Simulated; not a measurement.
# CrSbO4: parallel and opposed starts

A self-consistent run ends on one state, which hangs on the start. Several orders of CrSbO4 are therefore started and their energies compared.

Main program and level: unnamed code; LDA with U = 3.5 eV on Cr d; plane-wave spin-polarised DFT, collinear, default PAW files, self-consistent single point.

Most raw output is cut from this account.

### 1. The starting structure

Symmetry: I-4m2, No. 119, tetragonal system. The conventional cell has a = 3.967 Å, b = 3.967 Å, c = 9.682 Å, α = 90.00°, β = 90.00°, γ = 90.00°. Nearest to Cr lie 6 O at 2.02 to 2.03 Å. Nearest to Sb lie 6 O at 1.98 to 2.02 Å. Nearest to O lie 1 Cr at 2.02 Å and 2 Sb at 2.02 Å. O has 1 Sb at 1.98 Å and 2 Cr at 2.03 Å nearest. Farther neighbours and most contacts between anions are not listed.

### 2. Order 1, typed as ferro +

The density is converged from the given moments; the state reached depends on that start.

All moments start parallel, the simplest order.

File input.yaml:

```yaml
crystal:
  lattice:
    - [-1.9835584961, 1.9835584961, 4.8412400884]
    - [1.9835584961, -1.9835584961, 4.8412400884]
    - [1.9835584961, 1.9835584961, -4.8412400884]
  atoms:
    - { symbol: Cr, position: [0.25, 0.75, 0.5], spin: 3.0 }
    - { symbol: Sb, position: [0.5, 0.5, 0.0] }
    - { symbol: O, position: [0.0417605, 0.5417605, 0.5] }
    - { symbol: O, position: [0.7046895, 0.7046895, 0.0] }
    - { symbol: O, position: [0.4582395, 0.9582395, 0.5] }
    - { symbol: O, position: [0.2953105, 0.2953105, 0.0] }
magnetization:
  spin_polarized: true
kpoints:
  mp_grid: { grid: [8, 8, 8] }
hamiltonian:
  xc: lda
  hubbard:
    sites: [{ species: Cr, l: d, u_eff: 3.5 }]
    projectors: ortho-atomic
scf:
  occupations: { method: fermi_dirac, width: 0.1 }
checkpoint:
  write: ground.run
  compress: false
  write_wavefunctions: false
  write_every: 100000
```

The run is started by

```console
dft run input.yaml --threads 4 --pin off --max-ram 8192MiB --backend cpu --events-out ev --progress --plain --runs-dir out
```

Wall time 18 s (4 threads of Arm Neoverse V1, shared host); peak memory 0.56 GiB.

Site moment by atom:

```tsv
atom	site moment (μB)
Cr1	2.49
Sb2	0.01
O3	-0.01
O4	-0.02
O5	-0.01
O6	-0.02
```

The run ends ferromagnetic, with moments up to 2.49 μB.

### 3. Run 2 (antiferro q=(0,0,1/2) +−)

Wavevectors q are in fractions of the reciprocal vectors of the first cell as typed.

Opposed moments come next; the k mesh has the same density, so that energies compare.

The shells start from the occupation matrices of the lowest run so far, in the hope that the orders share one orbital state.

The cell is doubled to 12 atoms to hold this order.

File input.yaml:

```yaml
crystal:
  lattice:
    - [-1.9835584961, 1.9835584961, 4.8412400884]
    - [1.9835584961, -1.9835584961, 4.8412400884]
    - [3.9671169922, 3.9671169922, -9.6824801768]
  atoms:
    - { symbol: Cr, position: [0.25, 0.75, 0.25], spin: 3.0 }
    - { symbol: Cr, position: [0.25, 0.75, 0.75], spin: -3.0 }
    - { symbol: Sb, position: [0.5, 0.5, 0.0] }
    - { symbol: Sb, position: [0.5, 0.5, 0.5] }
    - { symbol: O, position: [0.0417605, 0.5417605, 0.25] }
    - { symbol: O, position: [0.0417605, 0.5417605, 0.75] }
    - { symbol: O, position: [0.7046895, 0.7046895, 0.0] }
    - { symbol: O, position: [0.7046895, 0.7046895, 0.5] }
    - { symbol: O, position: [0.4582395, 0.9582395, 0.25] }
    - { symbol: O, position: [0.4582395, 0.9582395, 0.75] }
    - { symbol: O, position: [0.2953105, 0.2953105, 0.0] }
    - { symbol: O, position: [0.2953105, 0.2953105, 0.5] }
magnetization:
  spin_polarized: true
kpoints:
  mp_grid: { grid: [8, 8, 4] }
hamiltonian:
  xc: lda
  hubbard:
    occupation_matrices:
      a0_more:
        matrix:
          - [0.333, 0.0, 0.0, 0.0, 0.0]
          - [0.0, 0.978, 0.0, 0.0, 0.0]
          - [0.0, 0.0, 0.978, 0.0, 0.0]
          - [0.0, 0.0, 0.0, 0.3317, 0.0]
          - [0.0, 0.0, 0.0, 0.0, 0.9841]
      a0_less:
        matrix:
          - [0.2171, 0.0, 0.0, 0.0, 0.0]
          - [0.0, 0.0781, 0.0, 0.0, 0.0]
          - [0.0, 0.0, 0.0781, 0.0, 0.0]
          - [0.0, 0.0, 0.0, 0.203, 0.0]
          - [0.0, 0.0, 0.0, 0.0, 0.0945]
    sites:
      - { site: 0, l: d, u_eff: 3.5, starting_ns: [{ spin: up, occupation_matrix: a0_more }, { spin: down, occupation_matrix: a0_less }] }
      - { site: 1, l: d, u_eff: 3.5, starting_ns: [{ spin: up, occupation_matrix: a0_less }, { spin: down, occupation_matrix: a0_more }] }
    projectors: ortho-atomic
scf:
  occupations: { method: fermi_dirac, width: 0.1 }
  lower_state_search: "off"
checkpoint:
  write: ground.run
  compress: false
  write_wavefunctions: false
  write_every: 100000
output:
  write_density: true
  write_potential: true
  elf: true
  volumetric_format: npy
```

Run time: 52 s. Hardware: 4 threads; peak memory 1.2 GiB; 3.4 min of CPU time.

Site moment by atom:

```tsv
atom	site moment (μB)
Cr1	2.45
Cr2	-2.45
Sb3	0.00
Sb4	0.00
O5	-0.01
O6	0.01
O7	0.00
O8	0.00
O9	-0.01
O10	0.01
O11	0.00
O12	0.00
```

The run ends antiferromagnetic, with moments up to 2.45 μB, 3.13 meV an atom above the first run in free energy.

### 4. Order 3, typed as antiferro q=(1/2,1/2,1/2) +−

A self-consistent run from these starting moments shows which magnetic state they lead to.

To compare like with like, the orbital state of the lowest run so far is carried over.

This order needs a doubled cell of 12 atoms.

This run holds the same structure in another cell (a 5.595 → 11.190 Å, b 5.595 → 9.682 Å, c 11.190 → 3.967 Å, α 138.5 → 90.0°, β 138.5 → 69.2°, γ 60.2 → 30.1°).

input.yaml, the sections that differ from step 3:

```yaml
crystal:
  lattice:
    - [-3.9671169922, 3.9671169922, 9.6824801768]
    - [0.0, 0.0, 9.6824801768]
    - [0.0, 3.9671169922, 0.0]
  atoms:
    - { symbol: Cr, position: [0.5, 0.75, 0.5], spin: 3.0 }
    - { symbol: Cr, position: [0.0, 0.75, 0.5], spin: -3.0 }
    - { symbol: Sb, position: [0.0, 0.5, 0.0] }
    - { symbol: Sb, position: [0.5, 0.5, 0.0] }
    - { symbol: O, position: [0.5, 0.5417605, 0.5] }
    - { symbol: O, position: [0.0, 0.5417605, 0.5] }
    - { symbol: O, position: [0.0, 0.7046895, 0.0] }
    - { symbol: O, position: [0.5, 0.7046895, 0.0] }
    - { symbol: O, position: [0.5, 0.9582395, 0.5] }
    - { symbol: O, position: [0.0, 0.9582395, 0.5] }
    - { symbol: O, position: [0.0, 0.2953105, 0.0] }
    - { symbol: O, position: [0.5, 0.2953105, 0.0] }
kpoints:
  mp_grid: { grid: [4, 8, 8] }
# magnetization, hamiltonian, scf, checkpoint: as in step 3
# output: removed
```

The job ended after 40 s (4 threads; peak memory 0.98 GiB; 2.6 min of CPU time).

Site moment by atom:

```tsv
atom	site moment (μB)
Cr1	2.49
Cr2	-2.49
Sb3	0.00
Sb4	0.00
O5	-0.02
O6	0.02
O7	0.02
O8	-0.02
O9	-0.02
O10	0.02
O11	-0.02
O12	0.02
```

The run ends antiferromagnetic, with moments up to 2.49 μB.

### 5. Start 4: antiferro q=(0,1/2,0) +−

The shells start from the occupation matrices of the lowest run so far, in the hope that the orders share one orbital state.

This order needs a doubled cell of 12 atoms.

This run holds the same structure in another cell (a 11.190 → 5.595 Å, b 9.682 → 11.190 Å, c 3.967 → 5.595 Å, α 90.0 → 138.5°, β 69.2 → 138.5°, γ 30.1 → 60.2°).

File input.yaml:

```yaml
crystal:
  lattice:
    - [-1.9835584961, 1.9835584961, 4.8412400884]
    - [3.9671169922, -3.9671169922, 9.6824801768]
    - [1.9835584961, 1.9835584961, -4.8412400884]
  atoms:
    - { symbol: Cr, position: [0.25, 0.375, 0.5], spin: 3.0 }
    - { symbol: Cr, position: [0.25, 0.875, 0.5], spin: -3.0 }
    - { symbol: Sb, position: [0.5, 0.25, 0.0] }
    - { symbol: Sb, position: [0.5, 0.75, 0.0] }
    - { symbol: O, position: [0.0417605, 0.27088025, 0.5] }
    - { symbol: O, position: [0.0417605, 0.77088025, 0.5] }
    - { symbol: O, position: [0.7046895, 0.35234475, 0.0] }
    - { symbol: O, position: [0.7046895, 0.85234475, 0.0] }
    - { symbol: O, position: [0.4582395, 0.47911975, 0.5] }
    - { symbol: O, position: [0.4582395, 0.97911975, 0.5] }
    - { symbol: O, position: [0.2953105, 0.14765525, 0.0] }
    - { symbol: O, position: [0.2953105, 0.64765525, 0.0] }
magnetization:
  spin_polarized: true
kpoints:
  mp_grid: { grid: [8, 4, 8] }
hamiltonian:
  xc: lda
  hubbard:
    occupation_matrices:
      a0_more:
        matrix:
          - [0.3323, 0.0, 0.0, 0.0, 0.0]
          - [0.0, 0.9777, 0.0, 0.0, 0.0]
          - [0.0, 0.0, 0.9777, 0.0, 0.0]
          - [0.0, 0.0, 0.0, 0.3317, 0.0]
          - [0.0, 0.0, 0.0, 0.0, 0.9844]
      a0_less:
        matrix:
          - [0.2174, 0.0, 0.0, 0.0, 0.0]
          - [0.0, 0.0782, 0.0, 0.0, 0.0]
          - [0.0, 0.0, 0.0782, 0.0, 0.0]
          - [0.0, 0.0, 0.0, 0.2033, 0.0]
          - [0.0, 0.0, 0.0, 0.0, 0.0946]
    sites:
      - { site: 0, l: d, u_eff: 3.5, starting_ns: [{ spin: up, occupation_matrix: a0_more }, { spin: down, occupation_matrix: a0_less }] }
      - { site: 1, l: d, u_eff: 3.5, starting_ns: [{ spin: up, occupation_matrix: a0_less }, { spin: down, occupation_matrix: a0_more }] }
    projectors: ortho-atomic
scf:
  occupations: { method: fermi_dirac, width: 0.1 }
  lower_state_search: "off"
checkpoint:
  write: ground.run
  compress: false
  write_wavefunctions: false
  write_every: 100000
```

The job ended after 69 s (4 threads; peak memory 1.5 GiB; 4.6 min of CPU time).

The run ends antiferromagnetic, with moments up to 2.47 μB, 1.40 meV an atom above the first run in free energy.

### 6. Start 5: ferro +

An open shell under U can end in several orbital states, so this order is run again from the occupation matrices of the lowest run so far.

File input.yaml:

```yaml
crystal:
  lattice:
    - [-1.9835584961, 1.9835584961, 4.8412400884]
    - [1.9835584961, -1.9835584961, 4.8412400884]
    - [1.9835584961, 1.9835584961, -4.8412400884]
  atoms:
    - { symbol: Cr, position: [0.25, 0.75, 0.5], spin: 3.0 }
    - { symbol: Sb, position: [0.5, 0.5, 0.0] }
    - { symbol: O, position: [0.0417605, 0.5417605, 0.5] }
    - { symbol: O, position: [0.7046895, 0.7046895, 0.0] }
    - { symbol: O, position: [0.4582395, 0.9582395, 0.5] }
    - { symbol: O, position: [0.2953105, 0.2953105, 0.0] }
magnetization:
  spin_polarized: true
kpoints:
  mp_grid: { grid: [8, 8, 8] }
hamiltonian:
  xc: lda
  hubbard:
    occupation_matrices:
      a0_more:
        matrix:
          - [0.3323, 0.0, 0.0, 0.0, 0.0]
          - [0.0, 0.9777, 0.0, 0.0, 0.0]
          - [0.0, 0.0, 0.9777, 0.0, 0.0]
          - [0.0, 0.0, 0.0, 0.3317, 0.0]
          - [0.0, 0.0, 0.0, 0.0, 0.9844]
      a0_less:
        matrix:
          - [0.2174, 0.0, 0.0, 0.0, 0.0]
          - [0.0, 0.0782, 0.0, 0.0, 0.0]
          - [0.0, 0.0, 0.0782, 0.0, 0.0]
          - [0.0, 0.0, 0.0, 0.2033, 0.0]
          - [0.0, 0.0, 0.0, 0.0, 0.0946]
    sites:
      - { site: 0, l: d, u_eff: 3.5, starting_ns: [{ spin: up, occupation_matrix: a0_more }, { spin: down, occupation_matrix: a0_less }] }
    projectors: ortho-atomic
scf:
  occupations: { method: fermi_dirac, width: 0.1 }
  lower_state_search: "off"
checkpoint:
  write: ground.run
  compress: false
  write_wavefunctions: false
  write_every: 100000
```

It took 16 s on 4 threads; peak memory 0.56 GiB; 62 s of CPU time.

The run ends ferromagnetic, with moments up to 2.49 μB.

It ends on the same state as the earlier run of this order.

### 7. Order 6, typed as antiferro q=(0,0,1/2) +−

The same order again, its shells started from the orbital state of the lowest run.

Edit input.yaml of step 6 so:

```diff
@@ -4,10 +4,16 @@
     - [1.9835584961, -1.9835584961, 4.8412400884]
-    - [1.9835584961, 1.9835584961, -4.8412400884]
+    - [3.9671169922, 3.9671169922, -9.6824801768]
   atoms:
-    - { symbol: Cr, position: [0.25, 0.75, 0.5], spin: 3.0 }
+    - { symbol: Cr, position: [0.25, 0.75, 0.25], spin: 3.0 }
+    - { symbol: Cr, position: [0.25, 0.75, 0.75], spin: -3.0 }
     - { symbol: Sb, position: [0.5, 0.5, 0.0] }
-    - { symbol: O, position: [0.0417605, 0.5417605, 0.5] }
+    - { symbol: Sb, position: [0.5, 0.5, 0.5] }
+    - { symbol: O, position: [0.0417605, 0.5417605, 0.25] }
+    - { symbol: O, position: [0.0417605, 0.5417605, 0.75] }
     - { symbol: O, position: [0.7046895, 0.7046895, 0.0] }
-    - { symbol: O, position: [0.4582395, 0.9582395, 0.5] }
+    - { symbol: O, position: [0.7046895, 0.7046895, 0.5] }
+    - { symbol: O, position: [0.4582395, 0.9582395, 0.25] }
+    - { symbol: O, position: [0.4582395, 0.9582395, 0.75] }
     - { symbol: O, position: [0.2953105, 0.2953105, 0.0] }
+    - { symbol: O, position: [0.2953105, 0.2953105, 0.5] }
 magnetization:
@@ -15,3 +21,3 @@
 kpoints:
-  mp_grid: { grid: [8, 8, 8] }
+  mp_grid: { grid: [8, 8, 4] }
 hamiltonian:
@@ -36,2 +42,3 @@
       - { site: 0, l: d, u_eff: 3.5, starting_ns: [{ spin: up, occupation_matrix: a0_more }, { spin: down, occupation_matrix: a0_less }] }
+      - { site: 1, l: d, u_eff: 3.5, starting_ns: [{ spin: up, occupation_matrix: a0_less }, { spin: down, occupation_matrix: a0_more }] }
     projectors: ortho-atomic
```

It took 46 s on 4 threads; peak memory 1.2 GiB.

The run ends antiferromagnetic, with moments up to 2.45 μB, 3.13 meV an atom above the first run in free energy.

It ends on the same state as the earlier run of this order.

### 8. Energies of the orders

Lowest of the starts tried; no proof of the ground state. Ranking, by row:

```tsv
typed order	final state	order kept	energy over the lowest (meV an atom)	energy (meV a magnetic atom)	largest moment (μB)	net moment (μB a cell)	atoms
antiferro q=(1/2,1/2,1/2) +-	antiferromagnetic	yes	0	0	2.493	0	12
ferro +	ferromagnetic	yes	0.021	0.128	2.494	3	6
antiferro q=(0,1/2,0) +-	antiferromagnetic	yes	1.419	8.513	2.473	0	12
antiferro q=(0,0,1/2) +-	antiferromagnetic	yes	3.148	18.89	2.453	0	12
```

### 9. Check by the couplings

Couplings from a run on the lowest state (constrained moments), the nearest shells, then any above a tenth of the largest J:

```tsv
pair	distance (Å)	mean J (meV)	range within the shell (meV)
Cr–Cr	3.97	2.29	0
Cr–Cr	5.60	-0.0395	0
Cr–Cr	5.61	-0.104	0
Cr–Cr	7.92	0.0157	0
Cr–Cr	7.93	-0.118	0
Cr–Cr	8.87	0.0014	0
Cr–Cr	9.68	-6.4e-4	0
Cr–Cr	9.71	-4.2e-4	0
```

With E = −Σ J e·e over ordered pairs, summed pair by pair out to 11.22 Å, the orders cost (meV a magnetic atom):

```tsv
typed order	self-consistent	from the couplings
antiferro q=(1/2,1/2,1/2) +-	0.0	0.0
ferro +	0.1	0.1
antiferro q=(0,1/2,0) +-	8.5	8.4
antiferro q=(0,0,1/2) +-	18.9	18.4
```

### 10. What came out

```json
{"lowest state found": "antiferromagnetic (typed antiferro q=(1/2,1/2,1/2) +−)", "largest site moment in that state": "2.49 μB", "net moment a cell in that state": "0 μB", "next state": "ferromagnetic, 0.128 meV a magnetic atom higher"}
```

What this shows: Of the runs that finished, the antiferromagnetic state from the start «antiferro q=(1/2,1/2,1/2) +−» lies lowest, with moments up to 2.49 μB, 0.13 meV a magnetic atom below the next, a ferromagnetic state. The two lowest states lie so close that the mesh, the functional or spin–orbit coupling could swap them. The moments on Cr change by no more than 2 % between the orders, so they keep their size. The couplings rank the orders as the self-consistent runs do; the largest miss is 0.493 meV, on an order at 18.9 meV. These are free energies at a smearing of 0.1 eV; extrapolated to zero width the step to the next state is 0.171 meV a magnetic atom.

To bear in mind: Only 4 distinct collinear end states were compared; further patterns, canted and longer-period orders are not in the ranking. The cell is a computed entry of a database, at its computed volume; whether it is the phase that this substance takes at low temperature was not checked, so the results belong to this structure alone. The program's own search for lower states was off in the run that this rests on.

[Logs and program files are shortened in this print: banners, set-up blocks, solver, clock and traceback lines can be left out without a mark of their own.]

[Logs are printed without paths, hosts, clocks, repeated set-up lines and the standing remarks that a program may print on its own settings, such as how far it seeks lower states.]

[Hosts, paths, dates, database ids (printed as entryN), source tags and the programs' standing remarks are cut or masked in the printed files.]

[Where a cell is said to come from a database of computed structures, the database is the Materials Project.]
